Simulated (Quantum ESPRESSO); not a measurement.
# AgBr (Fm-3m): a volume series of phonon spectra, part 2 of 8

Which modes of AgBr drive its thermal expansion?

What experiment has found for this phase:
- volume expansion coefficient 102.3 1e-6/K near room temperature (given in “Descriptors for thermal expansion in solids”, 2017, arXiv:1701.03966)

Quantum ESPRESSO 7.5; DFT LDA, scalar-relativistic, plane waves, PseudoDojo norm-conserving pseudopotentials.

So far. Step 2 (A first coarse run): The start is under -4.2 GPa at this level and looks like an insulator or semiconductor on this mesh.

The database entry behind the starting cell differs from later determinations by our own check (about 0.6 % short of the room-temperature cell), so it need not match the best structure at ambient conditions.

### Step 3. Relaxation

The vibrations must be taken about the equilibrium of this functional, not about the starting cell, so the structure is relaxed.

The input, relax.in:

```
 &control
    calculation='vc-relax',
    prefix='x',
    outdir='./tmp',
    pseudo_dir='./pseudo',
    tprnfor=.true.,
    tstress=.true.,
    forc_conv_thr=2.0d-05,
    etot_conv_thr=1.0d-07,
    nstep=40,
 /
 &system
    ibrav=0,
    nat=2,
    ntyp=2,
    ecutwfc=86.0,
    occupations='fixed',
    nbnd=15,
 /
 &electrons
    conv_thr=1.0d-11,
    mixing_beta=0.7,
    electron_maxstep=100,
 /
 &ions
 /
 &cell
    press_conv_thr=0.1,
 /
ATOMIC_SPECIES
 Ag    107.8682  Ag.upf
 Br     79.9040  Br.upf
CELL_PARAMETERS angstrom
     0.000000000    2.870150000    2.870150000
     2.870150000    0.000000000    2.870150000
     2.870150000    2.870150000    0.000000000
ATOMIC_POSITIONS crystal
 Ag     0.000000000   0.000000000   0.000000000
 Br     0.500000000   0.500000000   0.500000000
K_POINTS automatic
 10 10 10 0 0 0
```

On the command line:

```
OMP_NUM_THREADS=1 mpirun -n 4 pw.x -nk 4 -in relax.in > relax.out
```

What it wrote:

```text
[banner, memory and clock lines left out]
Program PWSCF v.7.5

     Message from routine setup:
     using ibrav=0 with symmetry is DISCOURAGED, use correct ibrav instead

     G-vector sticks info

     bravais-lattice index     =            0
     lattice parameter (alat)  =       7.6704  a.u.
     unit-cell volume          =     319.1100 (a.u.)^3
     number of atoms/cell      =            2
     number of atomic types    =            2
     number of electrons       =        26.00
     number of Kohn-Sham states=           15
     kinetic-energy cutoff     =      86.0000  Ry
     charge density cutoff     =     344.0000  Ry
     scf convergence threshold =      1.0E-11
     mixing beta               =       0.7000
     number of iterations used =            8  plain     mixing
     energy convergence thresh.=      1.0E-07
     force convergence thresh. =      2.0E-05
     press convergence thresh. =      1.0E-01
     Exchange-correlation= SLA  PW   NOGX NOGC
                           (   1   4   0   0   0   0   0)
     nstep                     =           40

     celldm(1)=   7.670408  celldm(2)=   0.000000  celldm(3)=   0.000000
     celldm(4)=   0.000000  celldm(5)=   0.000000  celldm(6)=   0.000000

     crystal axes: (cart. coord. in units of alat)
               a(1) = (   0.000000   0.707107   0.707107 )
               a(2) = (   0.707107   0.000000   0.707107 )
               a(3) = (   0.707107   0.707107   0.000000 )

     reciprocal axes: (cart. coord. in units 2 pi/alat)
               b(1) = ( -0.707107  0.707107  0.707107 )
               b(2) = (  0.707107 -0.707107  0.707107 )
               b(3) = (  0.707107  0.707107 -0.707107 )

     PseudoPot. # 1 for Ag read from file:
     ./pseudo/Ag.upf
     Pseudo is Norm-conserving + core correction, Zval = 19.0
     Using radial grid of 1484 points,  6 beta functions with:
                l(1) =   0
                l(2) =   0
                l(3) =   1
                l(4) =   1
                l(5) =   2
                l(6) =   2

     PseudoPot. # 2 for Br read from file:
     ./pseudo/Br.upf
     Pseudo is Norm-conserving + core correction, Zval =  7.0
     Using radial grid of 1084 points,  6 beta functions with:
                l(1) =   0
                l(2) =   0
                l(3) =   1
                l(4) =   1
                l(5) =   2
                l(6) =   2

     atomic species   valence    mass     pseudopotential
     Ag               19.00   107.86820     Ag( 1.00)
     Br                7.00    79.90400     Br( 1.00)

     48 Sym. Ops., with inversion, found

   Cartesian axes

     site n.     atom                  positions (alat units)
         1        Ag     tau(   1) = (   0.0000000   0.0000000   0.0000000  )
         2        Br     tau(   2) = (   0.7071068   0.7071068   0.7071068  )

     number of k points=    47
                       cart. coord. in units 2pi/alat
        k(    1) = (   0.0000000   0.0000000   0.0000000), wk =   0.0020000
        k(    2) = (   0.0707107   0.0707107  -0.0707107), wk =   0.0160000
        k(    3) = (   0.1414214   0.1414214  -0.1414214), wk =   0.0160000
        k(    4) = (   0.2121320   0.2121320  -0.2121320), wk =   0.0160000
        k(    5) = (   0.2828427   0.2828427  -0.2828427), wk =   0.0160000
        k(    6) = (  -0.3535534  -0.3535534   0.3535534), wk =   0.0080000
        k(    7) = (   0.1414214  -0.0000000   0.0000000), wk =   0.0120000
        k(    8) = (   0.2121320   0.0707107  -0.0707107), wk =   0.0480000
        k(    9) = (   0.2828427   0.1414214  -0.1414214), wk =   0.0480000
        k(   10) = (   0.3535534   0.2121320  -0.2121320), wk =   0.0480000
        k(   11) = (  -0.2828427  -0.4242641   0.4242641), wk =   0.0480000
        k(   12) = (  -0.2121320  -0.3535534   0.3535534), wk =   0.0480000
        k(   13) = (  -0.1414214  -0.2828427   0.2828427), wk =   0.0480000
        k(   14) = (  -0.0707107  -0.2121320   0.2121320), wk =   0.0480000
        k(   15) = (   0.0000000  -0.1414214   0.1414214), wk =   0.0240000
        k(   16) = (   0.2828427  -0.0000000   0.0000000), wk =   0.0120000
[...]
Dense  grid:    34333 G-vectors     FFT dimensions: (  45,  45,  45)

     Initial potential from superposition of free atoms

     starting charge      25.9997, renormalised to      26.0000
     Starting wfcs are   14 randomized atomic wfcs +    1 random wfcs

     per-process dynamical memory:    35.4 Mb

     Self-consistent Calculation

     iteration #  1     ecut=    86.00 Ry     beta= 0.70
     Davidson diagonalization with overlap
     ethr =  1.00E-02,  avg # of iterations =  3.6

     Threshold (ethr) on eigenvalues was too large:
     Diagonalizing with lowered threshold

     Davidson diagonalization with overlap
     ethr =  9.21E-05,  avg # of iterations =  3.9

     total energy              =    -341.55859162 Ry
     estimated scf accuracy    <       0.02437994 Ry

     iteration #  2     ecut=    86.00 Ry     beta= 0.70
     Davidson diagonalization with overlap
     ethr =  9.38E-05,  avg # of iterations =  2.0

     total energy              =    -341.56538757 Ry
     estimated scf accuracy    <       0.02183322 Ry

     iteration #  3     ecut=    86.00 Ry     beta= 0.70
     Davidson diagonalization with overlap
     ethr =  8.40E-05,  avg # of iterations =  2.0

     total energy              =    -341.56989148 Ry
     estimated scf accuracy    <       0.00010528 Ry

     iteration #  4     ecut=    86.00 Ry     beta= 0.70
     Davidson diagonalization with overlap
     ethr =  4.05E-07,  avg # of iterations =  2.8

     total energy              =    -341.56992036 Ry
     estimated scf accuracy    <       0.00001609 Ry

     iteration #  5     ecut=    86.00 Ry     beta= 0.70
     Davidson diagonalization with overlap
     ethr =  6.19E-08,  avg # of iterations =  2.0

     total energy              =    -341.56992199 Ry
     estimated scf accuracy    <       0.00000091 Ry

     iteration #  6     ecut=    86.00 Ry     beta= 0.70
     Davidson diagonalization with overlap
     ethr =  3.49E-09,  avg # of iterations =  2.0

     total energy              =    -341.56992225 Ry
     estimated scf accuracy    <       0.00000008 Ry

     iteration #  7     ecut=    86.00 Ry     beta= 0.70
     Davidson diagonalization with overlap
     ethr =  3.26E-10,  avg # of iterations =  2.0

     total energy              =    -341.56992227 Ry
     estimated scf accuracy    <          6.1E-10 Ry

     iteration #  8     ecut=    86.00 Ry     beta= 0.70
     Davidson diagonalization with overlap
     ethr =  2.36E-12,  avg # of iterations =  3.2

[...]
atomic species   valence    mass     pseudopotential
     Ag               19.00   107.86820     Ag( 1.00)
     Br                7.00    79.90400     Br( 1.00)

     48 Sym. Ops., with inversion, found

   Cartesian axes

     site n.     atom                  positions (alat units)
         1        Ag     tau(   1) = (   0.0000000   0.0000000  -0.0000000  )
         2        Br     tau(   2) = (   0.6877685   0.6877685   0.6877685  )

     number of k points=    47
                       cart. coord. in units 2pi/alat
[...]
k(   40) = (   0.0000000  -0.2907955   0.4361933), wk =   0.0480000
        k(   41) = (  -0.1453978  -0.5815910   0.7269888), wk =   0.0480000
        k(   42) = (  -0.0726989  -0.5088922   0.6542899), wk =   0.0960000
        k(   43) = (  -0.0000000  -0.4361933   0.5815910), wk =   0.0480000
        k(   44) = (  -0.7269888   0.1453978  -0.0000000), wk =   0.0240000
        k(   45) = (  -0.1453978  -0.4361933   0.7269888), wk =   0.0480000
        k(   46) = (  -0.0726989  -0.3634944   0.6542899), wk =   0.0480000
        k(   47) = (  -0.7269888   0.2907955  -0.0000000), wk =   0.0240000

     Dense  grid:    31415 G-vectors     FFT dimensions: (  45,  45,  45)

     Initial potential from superposition of free atoms

     starting charge      25.9997, renormalised to      26.0000
     Starting wfcs are   14 randomized atomic wfcs +    1 random wfcs

     per-process dynamical memory:    35.4 Mb

     Self-consistent Calculation

[...]
total energy              =    -341.57389372 Ry
[...]
iteration #  4     ecut=    86.00 Ry     beta= 0.70
     Davidson diagonalization with overlap
     ethr =  3.49E-07,  avg # of iterations =  2.3

     total energy              =    -341.57392224 Ry
     estimated scf accuracy    <       0.00001519 Ry

     iteration #  5     ecut=    86.00 Ry     beta= 0.70
     Davidson diagonalization with overlap
     ethr =  5.84E-08,  avg # of iterations =  2.0

     total energy              =    -341.57392338 Ry
     estimated scf accuracy    <       0.00000115 Ry

     iteration #  6     ecut=    86.00 Ry     beta= 0.70
     Davidson diagonalization with overlap
     ethr =  4.43E-09,  avg # of iterations =  2.0

     total energy              =    -341.57392376 Ry
     estimated scf accuracy    <       0.00000015 Ry

     iteration #  7     ecut=    86.00 Ry     beta= 0.70
     Davidson diagonalization with overlap
     ethr =  5.79E-10,  avg # of iterations =  2.0

     total energy              =    -341.57392379 Ry
     estimated scf accuracy    <          2.1E-09 Ry

     iteration #  8     ecut=    86.00 Ry     beta= 0.70
     Davidson diagonalization with overlap
     ethr =  8.23E-12,  avg # of iterations =  2.3

     total energy              =    -341.57392379 Ry
     estimated scf accuracy    <          3.9E-10 Ry

     iteration #  9     ecut=    86.00 Ry     beta= 0.70
     Davidson diagonalization with overlap
     ethr =  1.52E-12,  avg # of iterations =  2.0

     total energy              =    -341.57392380 Ry
     estimated scf accuracy    <          4.6E-12 Ry

     iteration # 10     ecut=    86.00 Ry     beta= 0.70
     Davidson diagonalization with overlap
     ethr =  1.00E-13,  avg # of iterations =  1.4

     total energy              =    -341.57392380 Ry
     estimated scf accuracy    <          1.5E-12 Ry

     iteration # 11     ecut=    86.00 Ry     beta= 0.70
     Davidson diagonalization with overlap
     ethr =  1.00E-13,  avg # of iterations =  1.0

     End of self-consistent calculation

          k = 0.0000 0.0000 0.0000 (  3839 PWs)   bands (ev):

[...]
k = 0.1454-0.0000 0.0000 (  3927 PWs)   bands (ev):

[...]
k = 0.3635 0.2181-0.2181 (  3944 PWs)   bands (ev):

[...]
k = 0.0000-0.1454 0.1454 (  3931 PWs)   bands (ev):

[...]
k = 0.2908-0.0000 0.0000 (  3951 PWs)   bands (ev):

[...]
k = 0.3635 0.0727-0.0727 (  3957 PWs)   bands (ev):

[...]
k = 0.4362 0.1454-0.1454 (  3970 PWs)   bands (ev):

[...]
k = 0.0000-0.2908 0.2908 (  3937 PWs)   bands (ev):

[...]
k = 0.4362 0.0000-0.0000 (  3960 PWs)   bands (ev):

[...]
k = 0.5089 0.0727-0.0727 (  3965 PWs)   bands (ev):

[...]
k = 0.5816-0.0000 0.0000 (  3988 PWs)   bands (ev):

[...]
k = 0.0000-0.5816 0.5816 (  3949 PWs)   bands (ev):

[...]
k = 0.2908 0.1454-0.0000 (  3949 PWs)   bands (ev):

[...]
k = 0.3635 0.2181-0.0727 (  3952 PWs)   bands (ev):

[...]
k = 0.4362 0.1454-0.0000 (  3958 PWs)   bands (ev):

[...]
k =-0.2181-0.5089 0.6543 (  3964 PWs)   bands (ev):

[...]
k =-0.1454-0.4362 0.5816 (  3961 PWs)   bands (ev):

[...]
k =-0.0727-0.3635 0.5089 (  3962 PWs)   bands (ev):

[...]
k = 0.0000-0.2908 0.4362 (  3954 PWs)   bands (ev):

   -80.9280 -44.5238 -44.5230 -44.5223  -5.7852   3.9127   4.7385   5.0914
     6.4095   6.5229   7.0460   7.1832   8.9479  13.8296  14.6438

          k =-0.1454-0.5816 0.7270 (  3980 PWs)   bands (ev):

   -80.9280 -44.5241 -44.5229 -44.5228  -5.7445   4.2184   5.2420   5.4088
     6.2982   6.5517   6.8840   6.9033   7.5675  11.5622  16.3302

          k =-0.0727-0.5089 0.6543 (  3955 PWs)   bands (ev):

   -80.9280 -44.5240 -44.5232 -44.5228  -5.6958   4.4137   4.8157   5.1272
     6.3869   6.6167   6.7743   7.0632   7.5992  12.0539  16.2307

          k =-0.0000-0.4362 0.5816 (  3958 PWs)   bands (ev):

   -80.9280 -44.5237 -44.5236 -44.5227  -5.6828   4.2985   4.6844   4.8684
     6.4477   6.5785   6.8974   7.0376   8.0706  12.8445  15.7959

          k =-0.7270 0.1454-0.0000 (  3962 PWs)   bands (ev):

   -80.9280 -44.5242 -44.5230 -44.5229  -5.7032   4.4639   5.2488   5.3971
     6.4245   6.6596   6.6694   6.6989   7.1773  11.1989  16.2572

          k =-0.1454-0.4362 0.7270 (  3967 PWs)   bands (ev):

   -80.9280 -44.5239 -44.5233 -44.5227  -5.7026   4.1958   4.7686   4.9865
     6.5032   6.5576   6.9321   6.9849   8.0199  12.9802  15.7540

          k =-0.0727-0.3635 0.6543 (  3954 PWs)   bands (ev):

   -80.9280 -44.5238 -44.5235 -44.5228  -5.6796   4.3435   4.7588   4.8115
     6.5298   6.5843   6.8013   7.0973   7.7899  13.2194  15.6774

          k =-0.7270 0.2908-0.0000 (  3956 PWs)   bands (ev):

   -80.9280 -44.5239 -44.5234 -44.5229  -5.6773   4.6362   4.6418   4.9580
     6.6597   6.6964   6.6976   6.7574   7.4945  12.7110  16.5989

     highest occupied, lowest unoccupied level (ev):     9.3917    9.7720

!    total energy              =    -341.57392380 Ry
     estimated scf accuracy    <          2.3E-14 Ry

     The total energy is the sum of the following terms:
     one-electron contribution =    -180.04557396 Ry
     hartree contribution      =     100.57646045 Ry
     xc contribution           =     -56.46772994 Ry
     ewald contribution        =    -205.63708034 Ry

     convergence has been achieved in  11 iterations

     Forces acting on atoms (cartesian axes, Ry/au):

     atom    1 type  1   force =    -0.00000000    0.00000000   -0.00000000
     atom    2 type  2   force =     0.00000000   -0.00000000    0.00000000

     Total force =     0.000000     Total SCF correction =     0.000000

     Computing stress (Cartesian axis) and pressure

          total   stress  (Ry/bohr**3)                   (kbar)     P=       -0.12
  -0.00000082   0.00000000  -0.00000000           -0.12        0.00       -0.00
   0.00000000  -0.00000082   0.00000000            0.00       -0.12        0.00
  -0.00000000   0.00000000  -0.00000082           -0.00        0.00       -0.12

     XML data file, charge density, pseudopotentials, collected wavefunctions
```

It took 88 s on 4 MPI ranks of Arm Neoverse V1, shared host.

The steps of the relaxation:

| step | energy less that of the first step (eV) | largest force (eV/Å) | volume (Å³) |
| --- | --- | --- | --- |
| 1 | 0.0000 | 0.0000 | 47.29 |
| 2 | -0.0241 | 0.0000 | 46.27 |
| 3 | -0.0477 | 0.0000 | 44.77 |
| 4 | -0.0544 | 0.0000 | 43.34 |
| 5 | -0.0545 | 0.0000 | 43.52 |
| 6 | -0.0545 | 0.0000 | 43.51 |
| 7 | -0.0544 | 0.0000 | 43.51 |

| conventional cell, symmetrised | before | after | change |
| --- | --- | --- | --- |
| a (Å) | 5.740 | 5.583 | -2.7 % |
| b (Å) | 5.740 | 5.583 | -2.7 % |
| c (Å) | 5.740 | 5.583 | -2.7 % |
| volume (Å³/atom) | 23.64 | 21.76 | -8.0 % |

Final coordinates:

```cif
data_structure
_symmetry_space_group_name_H-M 'P 1'
_symmetry_Int_Tables_number 1
_cell_length_a 3.9480
_cell_length_b 3.9480
_cell_length_c 3.9480
_cell_angle_alpha 60.000
_cell_angle_beta 60.000
_cell_angle_gamma 60.000
_cell_volume 43.51
loop_
_atom_site_label
_atom_site_type_symbol
_atom_site_fract_x
_atom_site_fract_y
_atom_site_fract_z
_atom_site_occupancy
Ag1 Ag 0.00000 0.00000 0.00000 1
Br2 Br 0.50000 0.50000 0.50000 1
```

This step gave:

| Property | Result |
| --- | --- |
| volume per atom | 21.76 Å³ |
| pressure | -0.01200 GPa |
| gap on the k-mesh | 0.3803 eV |

After the last step pw.x solved the final cell once more on a basis chosen for it, which moves the energy without moving the atoms.

(Part 2 of 8 ends here.)

[Logs are printed without paths, hosts, clocks, repeated set-up lines and the standing remarks that a program may print on its own settings, such as how far it seeks lower states.]

[Hosts, paths, dates, database ids (printed as entryN), source tags and the programs' standing remarks are cut or masked in the printed files.]

[A step with changed settings may run another functional than the one named; its input shows which.]

[Of the runs on displaced cells, only some may be shown.]
